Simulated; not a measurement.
# Mo_B in BP (F-43m), charge +2, part 2 of 2

Aim: the structure, spin and electronic states of Mo_B in BP (F-43m) with charge +2. The model is a cell of 54 host atoms with 1 B taken out and 1 Mo put in.

Plane-wave PAW DFT, r2SCAN; relaxation and single points of a defect supercell at fixed charge in a uniform background.

So far: Set-up; Geometry, r2SCAN.

## Step 3: Single point on the relaxed structure

Level of this step: plane-wave PAW DFT, r2SCAN; single point of a charged defect supercell on the structure relaxed with r2SCAN; PAW set soft_1.

This run also reports how far each state near the gap is spread, and the spin density at the nuclei.

qp2_M1.point/input.yaml

```yaml
crystal:
  checkpoint: "../qp2_M1.relax.run"
  host: checkpoint
total_charge: 2
basis:
  ecutwfc: 500
  xc_grid: 2
hamiltonian:
  xc: r2scan
  pseudopotentials: { kind: paw, paw: { folder: soft_1 } }
kpoints:
  mp_grid: { grid: [2, 2, 2], shift: [0.5, 0.5, 0.5] }
magnetization:
  spin_polarized: true
  initial_magnetization: 1
  spin_locking: { lock_magnetization: hard }
scf:
  occupations: { method: fixed }
  max_iter: 100
output:
  forces: true
  eigenvalues: true
  charged_corrections:
    epsilon: 9.31
    static_epsilon: 9.42
    defect_position: [0.666667, 0.333333, 0.666667]
  eigenstates: { localisation: true }
  populations: true
  efg: {}
checkpoint:
  read: "../qp2_M1.relax.run"
  write: "../qp2_M1.point.run"
  compress: false
  write_wavefunctions: false
  write_every: 100000
```

Command:

```sh
$ dft run input.yaml --threads 4 --pin off --max-ram 7536MiB --backend cpu --events-out ev --progress --plain --runs-dir out
```

Numbers of over 12 decimals in the logs are rounded to 6 here.

The program printed:

```text
[...]
crystal.checkpoint: the structure is that of <dir>, a `relax` run, at its step 5: its result, under r2scan at a charge of 2 e; 54 atoms read, 1 with a starting moment; crystal.structure_sha256 for this input is
Mo: output.efg is read without spin–orbit coupling, which moves field gradients at and beside such atoms by some per cent and up to a factor of two; PAW files take it under magnetization.noncollinear and magnetization.spin_orbit
[...]
Crystal: 54 atoms, lattice volume = 630.129 Å³
Basis set: ecut = 500 eV, 16049 PW (Γ), exchange–correlation on 144×144×144 points (8 copies of the dense FFT grid, shifted against one another)
Bands: 167, of which v1, the nominal top of the filled ones, is band 113 counted from 1 (112 counted from 0)
Symmetry: 1 space group operations
[...]
k-points: 4 of 8 (time reversal used)
[...]
Stability of the state it starts from, as read at its close in the collinear treatment: not read, because the mixer in use, unlike msr1, does not test its closes by its own steps (another_mixer); its run was given moments
Starting moments: Σ|m| = 1 μB on 1 of 54 sites; this step starts from the density that it was given
[...]
SCF iter   1: F=—  HF=-29576.001668 eV  |F-HF|=—  |Δ(HF+E_count)|=         —  Δρ=6.20e-7 (↑6.06e-7 ↓6.20e-7)  dr2=7.63e-9  dr2_τ=3.94e-11  dr2_m=5.61e-12  M=1.000 μB ∫|m|=2.086 μB  β_m=1.20  ethr=1.08e-11  ⟨swp⟩=3.4  Hψ=3141  notcnv=0
[...]
SCF iter   2: F=-29576.001668 eV  HF=-29576.001668 eV  |F-HF|=1.81e-9  |Δ(HF+E_count)|=   1.39e-9  Δρ=4.67e-7 (↑4.59e-7 ↓4.67e-7)  dr2=4.35e-9  dr2_τ=2.24e-11  dr2_m=1.49e-12  M=1.000 μB ∫|m|=2.086 μB  ethr=3.39e-12  ⟨swp⟩=2.0  Hψ=2249  notcnv=0
SCF 1 converged in 2 iterations: F = -29576.001668 eV  dr2 = 4.35e-9
[...]
this state was not tested for a lower state beside it, because the mixer in use, unlike msr1, does not test its closes by its own steps (another_mixer; see scf.mixing.algorithm and scf.lower_state_search)
SCF converged after 2 iterations
Magnetization: 1.0000 μB (113.0000 up, 112.0000 down)
Absolute magnetization: 2.0932 μB (∫|ρ↑−ρ↓|, with the PAW one-centre terms)
[...]
Per-site moments (μB) at R_I (Å): [(-0.00699358, 0.806257), (-0.00590166, 0.801650), (-0.00658816, 0.806468), [... 51 left out ...]
Free energy (F): -29576.001668 eV
[...]
Internal energy: -29576.001668 eV  (E = F + TS)
E sigma→0 (E₀):  -29576.001668 eV
Fermi energy:    9.245178 (↑ 9.235256, ↓ 9.255100) eV
[...]
--- Forces (eV/Å), atoms counted from 1 ---
  atom   1  B     -0.00010218     0.00431449    -0.00026260
  atom   2  P      0.00393632     0.00998343    -0.00909698
  [... 2 atoms left out ...]
  atom   5  B     -0.00407998     0.00281663     0.00805722
  [... 16 atoms left out ...]
  atom  22  P     -0.00213672    -0.00048188    -0.00204688
  [... 1 atom left out ...]
  atom  24  P     -0.00615969     0.01202507    -0.00501201
  atom  25  B     -0.00647789    -0.01285160     0.00475549
  [... 2 atoms left out ...]
  atom  28  P      0.00347135    -0.00530805    -0.00790880
  [... 6 atoms left out ...]
  atom  35  B      0.00077629    -0.00067539     0.00749493
  [... 1 atom left out ...]
  atom  37  B      0.00717061    -0.00713962     0.00350644
  [... 2 atoms left out ...]
  atom  40  P      0.00488522     0.01212240    -0.00585382
  [... 2 atoms left out ...]
  atom  43  B      0.00469759     0.00059427    -0.00417136
  [... 3 atoms left out ...]
  atom  47  Mo    -0.00220134    -0.00631129     0.01085032
  [... 7 atoms left out ...]
  max |Σ_I F_I| component: 2.34e-3 eV/Å
--- PAW observables at the nuclei: V_zz in 10²¹ V/m², potentials from the cell's mean, atoms counted from 1 ---
  [... 8 lines on atoms farther from the defect left out ...]
  atom   5  B  V_zz =    +0.447757   η = 0.2877   by run symmetry: allowed
            electrostatic potential = -326.189460 V   contact ρ = 485.197621 e/Å³   contact ρ_s (e/Å³): all electrons +0.088305, valence +0.079058
  [... 32 lines on atoms farther from the defect left out ...]
  atom  22  P  V_zz =    -1.867923   η = 0.1351   by run symmetry: allowed
[...]
atom  24  P  V_zz =    -2.392941   η = 0.5393   by run symmetry: allowed
[...]
atom  25  B  V_zz =    +0.412852   η = 0.2770   by run symmetry: allowed
[...]
atom  28  P  V_zz =    -2.336064   η = 0.5114   by run symmetry: allowed
[...]
atom  35  B  V_zz =    +0.436581   η = 0.3294   by run symmetry: allowed
[...]
atom  37  B  V_zz =    +0.442550   η = 0.2634   by run symmetry: allowed
[...]
atom  40  P  V_zz =    -2.364965   η = 0.5218   by run symmetry: allowed
[...]
atom  43  B  V_zz =    +0.304143   η = 0.1654   by run symmetry: allowed
[...]
atom  47  Mo V_zz =    -3.806070   η = 0.0703   by run symmetry: allowed
[...]
--- Charged-cell corrections in eV (Makov–Payne, q = +2.000 e, ε = 9.310 of the electrons, 9.420 with the ions) ---
[...]
E_corr1          = +1.042146  (monopole, q²α_M/2εL)
  F Makov-Payne    = n/a  (the rows are of the electrons' constant alone; dft place-levels tells what screens the charge)
[...]
--- Band table (eV; the first three rows and the last of 8) ---
[...]
[... further k-points left out ...]
--- Löwdin populations: 54 sites ---
  site symbol       q [e]    m [muB]
     0      B      3.6149    -0.0114
     1      P      4.2341    -0.0096
  [... 2 atoms left out ...]
     4      B      3.6197     0.0025
  [... 16 atoms left out ...]
    21      P      4.3957    -0.0483
  [... 1 atom left out ...]
    23      P      4.4103    -0.0476
    24      B      3.6203     0.0015
  [... 2 atoms left out ...]
    27      P      4.4109    -0.0455
  [... 6 atoms left out ...]
    34      B      3.6191     0.0013
  [... 1 atom left out ...]
    36      B      3.6200     0.0026
  [... 2 atoms left out ...]
    39      P      4.4105    -0.0467
  [... 2 atoms left out ...]
    42      B      3.6284     0.0098
  [... 3 atoms left out ...]
    46     Mo     13.5619     1.4052
  [... 7 atoms left out ...]
  spilling = 0.008108 (of n_electrons = 225.000000)
```

It took 62 s on 4 threads of Arm Neoverse V1, shared host; peak memory 3 GiB.

From eigenstates.tsv, first k-point; energies on the run's zero. The participation number counts the atoms that a state is spread over, of 54; bands count from 0.

```csv
spin,band,energy (eV),occupation,participation,largest share on,share
down,106,8.086,1.00,46.3,P36,0.03
down,107,8.430,1.00,47.8,Mo47,0.05
down,108,8.442,1.00,48.0,Mo47,0.05
down,109,8.589,1.00,46.5,Mo47,0.06
down,110,9.236,1.00,47.3,Mo47,0.03
down,111,9.255,1.00,47.2,Mo47,0.03
down,112,9.986,0.00,3.2,Mo47,0.55
down,113,9.994,0.00,3.2,Mo47,0.54
down,114,11.284,0.00,17.1,Mo47,0.17
down,115,11.647,0.00,46.6,Mo47,0.04
down,116,11.652,0.00,46.5,Mo47,0.04
up,107,8.334,1.00,24.5,Mo47,0.16
up,108,8.365,1.00,22.4,Mo47,0.18
up,109,8.556,1.00,48.1,Mo47,0.05
up,110,8.677,1.00,6.5,Mo47,0.37
up,111,8.689,1.00,7.1,Mo47,0.35
up,112,9.235,1.00,46.9,Mo47,0.03
up,113,9.288,0.00,46.7,B27,0.03
up,114,11.156,0.00,13.6,Mo47,0.20
up,115,11.615,0.00,46.8,Mo47,0.04
up,116,11.617,0.00,47.2,P28,0.04
up,117,11.742,0.00,50.0,Mo47,0.04
```

Löwdin populations of the atoms near the centre, and their excess over far atoms of the same element, which can also hold differences between inequivalent host sites (the log counts sites from 0):

```csv
atom,distance from the centre (Å),electrons,excess
Mo47,0.05,13.562,-
P24,2.23,4.410,0.159
P28,2.24,4.411,0.159
P40,2.24,4.411,0.159
P22,2.29,4.396,0.144
B25,3.24,3.620,0.005
B37,3.25,3.620,0.005
B35,3.25,3.619,0.004
```

The largest moments in the atoms' spheres: Mo47 0.81, P24 -0.01, P22 -0.01, P40 -0.01, P28 -0.01, B13 -0.01 μB.

Isotropic hyperfine couplings from the contact spin densities (Fermi contact term with core polarisation, no dipolar part), the largest:

```csv
atom,isotope,distance from the centre (Å),contact spin density (e/Å³),A (MHz)
P28,31P,2.24,-0.275,-73.8
P40,31P,2.24,-0.272,-73.0
P24,31P,2.23,-0.270,-72.6
P22,31P,2.29,-0.267,-71.6
Mo47,95Mo,0.05,-1.28,55.6
B45,11B,3.27,0.0894,19.0
B29,11B,3.26,0.0890,18.9
B25,11B,3.24,0.0889,18.9
B53,11B,3.26,0.0888,18.9
B9,11B,3.26,0.0887,18.9
```

From the caveats of place-levels on the r2SCAN run of this state at a 2×2×2 shifted mesh, each cut to its opening words:

- charge +2 (1 μB): it parts from the run at its places by a charge that spreads by about 1.5 Å along one vector (1.4 Å or more is wide), by its potential at epsilon 9.31, taken [...]
- charge +2 (1 μB): a band-filling correction moves a carrier to the host's band edge, which changes its energy by -0.965 eV
- charge +2 (1 μB): its alignment with the host at atomic sites is doubtful: the mean over the far sites moves by -0.1241 eV from their farther parts to their nearer, more than [...]
- charge +2 (1 μB): filled levels lie above empty ones at the fixed electron count
- charge +2 (1 μB): flagged: stability check not made

## Step 4: Summary of results

```
charge                                                                 : +2
total moment                                                           : 1.00 μB, locked in the input
energy gained in the first finished relaxation of this state as set up : 7.33 eV, from the randomly displaced start
largest displacement from the ideal sites                              : 0.33 Å
neighbours of Mo47                                                     : P 2.24, P 2.26, P 2.26, P 2.26, B 3.22, B 3.22, B 3.22, B 3.25, B 3.25, B 3.25, B 3.25, B 3.25, B 3.25 Å
move of Mo47 off its site                                              : 0.05 Å
states at the filling edge                                             : highest filled above lowest empty
largest moment in an atom's sphere                                     : 0.81 μB on Mo47
```

**Reading.** At charge +2 the cell relaxes by 7.33 eV from its start (a figure that depends in part on that start) in its first finished relaxation; after the last one (r2SCAN) atoms stand up to 0.33 Å from the ideal sites. place-levels (r2SCAN) holds charge +2 at 1 μB, and puts (+2/+1) at -0.01 eV (with band filling) above the valence top, with a gap of 1.41 eV. The energy fell by 7.326 eV from the randomly displaced start; against the sites as typed, P22 ends farthest off, by 0.33 Å, once the mean shift is taken out. Against a neutral run at the same places, place-levels reads the difference in charge as wide (1.46 Å where it is widest against the cell, wide from 1.36 Å); the carrier so read can be that of either run. Under r2SCAN at a 2×2×2 shifted mesh, the highest filled level lies above the lowest empty one, over k-points or spin channels, which fixed occupations don't describe. Under r2SCAN at a 2×2×2 shifted mesh, the place-levels run that reads this state adds a band-filling term of -0.96 eV, which it does where it finds carriers beyond a band edge of the host. Keep in mind: r2SCAN makes the gap too small and tends to spread out bound carriers.

[Logs are printed without paths, hosts, clocks, repeated set-up lines and the standing remarks that a program may print on its own settings, such as how far it seeks lower states.]

[Hosts, paths, dates, database ids (printed as entryN), source tags and the programs' standing remarks are cut or masked in the printed files.]

[A defect's name tells the site on which it was built; relaxed atoms can leave that site.]

[For some hosts the program warned that the k-mesh of the response run may be too coarse for force constants and the static dielectric constant; such warnings are not shown here.]
